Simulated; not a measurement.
# Charge state 0 of V_Cd in CdS (P6_3mc), part 2 of 2

Aim: the structure, spin and electronic states of V_Cd in CdS (P6_3mc) with charge 0. The model is a cell of 72 host atoms with 1 Cd taken out.

Plane-wave PAW DFT, r2SCAN; relaxation and single points of a defect supercell.

So far: Set-up; Geometry, r2SCAN.

**3. Levels and charges at this geometry**

Level of this step: plane-wave PAW DFT, r2SCAN; single point of a neutral defect supercell on the structure relaxed with r2SCAN; PAW set soft_1.

Defect states can disperse in a cell of this size, so the energy is taken again at a 2×2×2 shifted mesh, on the relaxed structure. This run also reports how far each state near the gap is spread.

The sampling is now a 2×2×2 shifted mesh.

q0.point/input.yaml reads:

```yaml
crystal:
  checkpoint: "../q0.relax_smeared.run"
  host: checkpoint
basis:
  ecutwfc: 500
  xc_grid: 2
hamiltonian:
  xc: r2scan
  pseudopotentials: { kind: paw, paw: { folder: soft_1 } }
kpoints:
  mp_grid: { grid: [2, 2, 2], shift: [0.5, 0.5, 0.5] }
scf:
  occupations: { method: fermi_dirac, width: 0.01 }
  max_iter: 80
output:
  forces: true
  eigenvalues: true
  charged_corrections:
    epsilon: [6.29, 6.29, 6.38]
    static_epsilon: [9.82, 9.82, 10.49]
    defect_position: [0.444444, 0.555556, 0.500053]
  eigenstates: { localisation: true }
  populations: true
  band_densities: [{ bands: [v1, v1] }, { bands: [c1, c1] }]
  write_density: true
  write_potential: true
  volumetric_format: npy
checkpoint:
  read: "../q0.relax_smeared.run"
  write: "../q0.point.run"
  compress: false
  write_wavefunctions: false
  write_every: 100000
```

Launch:

```console
$ dft run input.yaml --threads 6 --pin off --max-ram 37683MiB --backend cuda --events-out ev --progress --plain --runs-dir out
```

Numbers of over 12 decimals in the logs are rounded to 6 here.

Log:

```text
[...]
crystal.checkpoint: the structure is that of <dir>, a `relax` run, at its step 5: its result, under r2scan at a charge of 0 e; 71 atoms read, 0 with a starting moment; crystal.structure_sha256 for this input is
[...]
GPU FFT provider: cuFFT
GPU libraries: cuBLAS 13.8.2, cuFFT 12.4.0, cuSOLVER 12.3.4
Crystal: 71 atoms, lattice volume = 1829.072 Å³
Basis set: ecut = 500 eV, 46549 PW (Γ), exchange–correlation on 192×192×200 points (8 copies of the dense FFT grid, shifted against one another)
Bands: 550, of which v1, the nominal top of the filled ones, is band 458 counted from 1 (457 counted from 0)
Symmetry: 1 space group operations
[...]
k-points: 4 of 8 (time reversal used)
[...]
Stability of the state it starts from, as read at its close in the unpolarized treatment: not read negative (Ritz values of 1 − χ₀K, real part plus size of imaginary part, from 0.99 to 1.2, by its mixing steps under no symmetry)
[...]
GPU buffer pool allocated for 921600 grid points (all kernels)
[...]
SCF iter  18: F=-322051.337837 eV  HF=-322051.337837 eV  |F-HF|=4.83e-8  |Δ(HF+E_count)|=   1.18e-7  Δρ=9.94e-7  dr2=5.70e-8  dr2_τ=2.68e-10  ethr=1.09e-11  ⟨swp⟩=14.8  Hψ=18553  notcnv=0
SCF 1 converged in 18 iterations: F = -322051.337837 eV  dr2 = 5.70e-8
[...]
SCF converged after 18 iterations
Free energy (F): -322051.337837 eV
[...]
Internal energy: -322051.324104 eV  (E = F + TS)
E sigma→0 (E₀):  -322051.330971 eV
Entropy (-TS):   -0.013733 eV (-0.193 meV/atom)
Fermi energy:    6.007201 eV
[...]
--- Forces (eV/Å), atoms counted from 1 ---
  atom   1  Cd     0.02161408     0.00370746     0.00976304
  atom   2  Cd     0.02451982     0.01186917     0.00099279
  [... 3 atoms left out ...]
  atom   6  Cd     0.05645255    -0.03478409     0.05296522
  [... 2 atoms left out ...]
  atom   9  Cd    -0.00980780     0.03004868     0.01116625
  [... 1 atom left out ...]
  atom  11  S     -0.01690853     0.01575085    -0.02494871
  [... 1 atom left out ...]
  atom  13  Cd     0.00362251     0.05570001     0.02283658
  [... 21 atoms left out ...]
  atom  35  S     -0.00359071     0.00593599     0.01208012
  [... 1 atom left out ...]
  atom  37  Cd    -0.11412049     0.06516723     0.00376627
  [... 1 atom left out ...]
  atom  39  S      0.05996235    -0.05122482     0.01310594
  atom  40  Cd    -0.04017399     0.01067030     0.03710962
  [... 1 atom left out ...]
  atom  42  S     -0.01825122     0.00134431    -0.03385948
  [... 1 atom left out ...]
  atom  44  Cd    -0.06611286    -0.00953113     0.01294228
  [... 27 atoms left out ...]
  max |Σ_I F_I| component: 2.67e-2 eV/Å
--- Band table (eV) ---
[...]
[... further k-points left out ...]
--- Löwdin populations: 71 sites ---
  site symbol       q [e]
     0     Cd     18.7024
     1     Cd     18.7010
  [... 3 atoms left out ...]
     5     Cd     18.7007
  [... 2 atoms left out ...]
     8     Cd     18.7025
  [... 1 atom left out ...]
    10      S      6.9471
  [... 1 atom left out ...]
    12     Cd     18.7034
  [... 21 atoms left out ...]
    34      S      6.9579
  [... 1 atom left out ...]
    36     Cd     18.7034
  [... 1 atom left out ...]
    38      S      6.9649
    39     Cd     18.7019
  [... 1 atom left out ...]
    41      S      6.9456
  [... 1 atom left out ...]
    43     Cd     18.7035
  [... 27 atoms left out ...]
  spilling = 0.007053 (of n_electrons = 916.000000)
--- Band densities, each state counted as filled ---
  window                                       electrons  max residual (eV)  cut levels
  bands: [v1, v1]                               2.000000             4.4e-9           0
  bands: [c1, c1]                               2.000000             8.9e-8           0
```

Run time: 22 s. Hardware: 1 × NVIDIA H100 80GB HBM3 with 6 threads of AMD EPYC 7R13 (Zen 3), shared host; peak memory 4.3 GiB; 87 s of CPU time.

Under r2SCAN at a 2×2×2 shifted mesh the largest force component on this structure is 0.11 eV/Å, so it isn't at rest in these settings.

States next to the filling edge at the first k-point, on the run's own zero (eigenstates.tsv). The participation number counts the atoms that a state is spread over, of 71; bands count from 0.

| spin | band | energy (eV) | occupation | participation | largest share on | share |
| --- | --- | --- | --- | --- | --- | --- |
| both | 453 | 5.655 | 2.00 | 43.3 | S39 | 0.05 |
| both | 454 | 5.701 | 2.00 | 41.4 | S42 | 0.07 |
| both | 455 | 5.750 | 2.00 | 42.0 | S35 | 0.06 |
| both | 456 | 5.797 | 2.00 | 20.3 | S11 | 0.17 |
| both | 457 | 5.968 | 1.96 | 9.1 | S39 | 0.30 |
| both | 458 | 5.998 | 1.42 | 10.6 | S35 | 0.26 |
| both | 459 | 8.790 | 0.00 | 69.9 | Cd48 | 0.02 |
| both | 460 | 9.343 | 0.00 | 58.1 | Cd25 | 0.03 |
| both | 461 | 9.407 | 0.00 | 57.5 | Cd34 | 0.04 |
| both | 462 | 9.620 | 0.00 | 67.2 | Cd1 | 0.02 |
| both | 463 | 9.925 | 0.00 | 61.9 | Cd18 | 0.03 |

Valence electrons by atom (Löwdin), nearest atoms first, with the excess over far atoms of the same element, which can also hold differences between inequivalent host sites (the log counts sites from 0):

| atom | distance from the centre (Å) | electrons | excess |
| --- | --- | --- | --- |
| S39 | 2.41 | 6.965 | -0.134 |
| S11 | 2.44 | 6.947 | -0.152 |
| S42 | 2.45 | 6.946 | -0.154 |
| S35 | 2.50 | 6.958 | -0.141 |
| Cd13 | 4.05 | 18.703 | 0.003 |
| Cd9 | 4.05 | 18.702 | 0.002 |
| Cd40 | 4.05 | 18.702 | 0.001 |
| Cd37 | 4.05 | 18.703 | 0.003 |

Valence density in the ac plane at fractional y = 0.556, through the centre, with atoms of Cd and S within 0.45 Å of it. It is the smooth field of the valence electrons, not physical close to the nuclei.

Values in e/Å³, 13 rows by 16 columns, each cell a mean:
```
 0  5  4  0  0  0  3  6  1  0  0  1  7  2  0  0
 0  0  0  0  0  0  0  0  0  0  0  0  0  0  0  0
 0  0  0  0  0  0  0  0  0  0  0  0  0  0  0  0
 0  1  1  0  0  0  1  1  0  0  0  1  1  1  0  0
 0  1  1  0  0  0  1  1  0  0  0  1  1  1  0  0
 0  2  2  0  0  0  0  0  0  0  0  1  2  0  0  0
 0 10 10  0  0  0  0  0  0  0  0  3 15  3  0  0
 0  1  1  0  0  0  0  0  0  0  0  0  1  0  0  0
 0  0  0  0  0  0  0  0  0  0  0  0  0  0  0  0
 0  0  0  0  0  0  0  0  0  0  0  0  1  0  0  0
 0  1  1  0  0  0  1  1  1  0  0  1  1  1  0  0
 0  1  0  0  0  0  0  1  0  0  0  0  1  0  0  0
 0  8  6  0  0  0  4  9  1  0  0  2 11  2  0  0
```
Columns run along a (12.5 Å), rows up along c (13.5 Å). Atoms in or near the plane, at fractional coordinates: Cd at (0.11, 0.00), S at (0.11, 0.19), Cd at (0.12, 0.50), S at (0.11, 0.69), Cd at (0.44, 0.00), S at (0.45, 0.19), S at (0.45, 0.68), Cd at (0.78, 0.00), S at (0.78, 0.19), Cd at (0.77, 0.50), S at (0.78, 0.69).

Electrostatic potential energy in the ac plane at fractional y = 0.556, through the centre, with atoms of Cd and S within 0.45 Å of it. With pseudopotentials it is smooth inside the atoms' cores, unlike the true potential.

Ten even steps from '0' (-31 eV) to '9' (13 eV), each cell a mean:
```
86321258999985211368999873212478999
98755689999988655789999987656789999
99999999999999989999999999989999999
99999999999999999999999999999999999
99999999988999999999989999999999889
89877899888899988998888898878898888
87300168888887311588888885101588888
97101058999985010169999983010289999
98632489999997311489999997323799999
99887889999999988999999998878899999
98643468999999999999999986444689999
86310247999999999999999863102479999
86321247899999999999999873212479999
98765688999999999999999987556789989
99999999999999999999999999989999999
99999999999999999999999999999999999
99999999988999999999988999999999888
89877889888899877898888898878898888
87300168888887200378888885101588888
97101048999985010169999983010289999
98632479999998422589999997323799999
99877889999999877899999998878899999
97543478999987544589999986434689999
85210247999974201258999863101378999
```
Columns run along a (12.5 Å; values clipped at the 3rd and 97th percentile), rows up along c (13.5 Å). Atoms in or near the plane, at fractional coordinates: Cd at (0.11, 0.00), S at (0.11, 0.19), Cd at (0.12, 0.50), S at (0.11, 0.69), Cd at (0.44, 0.00), S at (0.45, 0.19), S at (0.45, 0.68), Cd at (0.78, 0.00), S at (0.78, 0.19), Cd at (0.77, 0.50), S at (0.78, 0.69).

From the caveats of place-levels on the r2SCAN run of this state at a 2×2×2 shifted mesh, each cut to its opening words:

- charge 0: its displacements don't fall off away from the defect: farther atoms stand 0.016 Å off the host's places

**4. Outcome**

| Property | Result |
| --- | --- |
| charge | 0 |
| total moment | none, the run has no spin polarisation |
| energy over the lowest state of this charge, uncorrected | 0.07 eV |
| energy gained in the first finished relaxation of this state as set up | 0.80 eV, from the randomly displaced start |
| largest displacement from the ideal sites | 0.14 Å |
| atoms nearest to the centre | S 2.41, S 2.44, S 2.45, S 2.50, Cd 4.05, Cd 4.05, Cd 4.05, Cd 4.05, Cd 4.06, Cd 4.10, Cd 4.10, Cd 4.10, Cd 4.10, Cd 4.10 Å |
| states at the filling edge | filled in part |

What this shows: At charge 0 the cell relaxes by 0.80 eV from its start (a figure that depends in part on that start) in its first finished relaxation; after the last one (r2SCAN) atoms stand up to 0.14 Å from the ideal sites. place-levels (r2SCAN) holds charge 0 at 2 μB (lowest) and 0 μB (0.07 eV over the lowest), and puts (+1/0) at 0.00 eV (with band filling) and (0/−1) at 0.19 eV above the valence top, with a gap of 1.63 eV. Another run of this charge, with another spin or start, lies 0.07 eV lower under r2SCAN at a 2×2×2 shifted mesh, a margin that sampling or further relaxation can turn. The energy fell by 0.805 eV from the randomly displaced start; against the sites as typed, S39 ends farthest off, by 0.14 Å, once the mean shift is taken out. Under r2SCAN at a 2×2×2 shifted mesh, some levels at the filling edge are filled in part, under a smearing of 0.01 eV. Fixed occupations did not converge here, and a width of 0.01 eV did. Limits: r2SCAN makes the gap too small and tends to spread out bound carriers; spin–orbit coupling, which can matter with heavy atoms, is left out; force components of up to 0.11 eV/Å remain in a run at the final settings.

[Logs are printed without paths, hosts, clocks, repeated set-up lines and the standing remarks that a program may print on its own settings, such as how far it seeks lower states.]

[Hosts, paths, dates, database ids (printed as entryN), source tags and the programs' standing remarks are cut or masked in the printed files.]

[A defect's name tells the site on which it was built; relaxed atoms can leave that site.]

[For some hosts the program warned that the k-mesh of the response run may be too coarse for force constants and the static dielectric constant; such warnings are not shown here.]
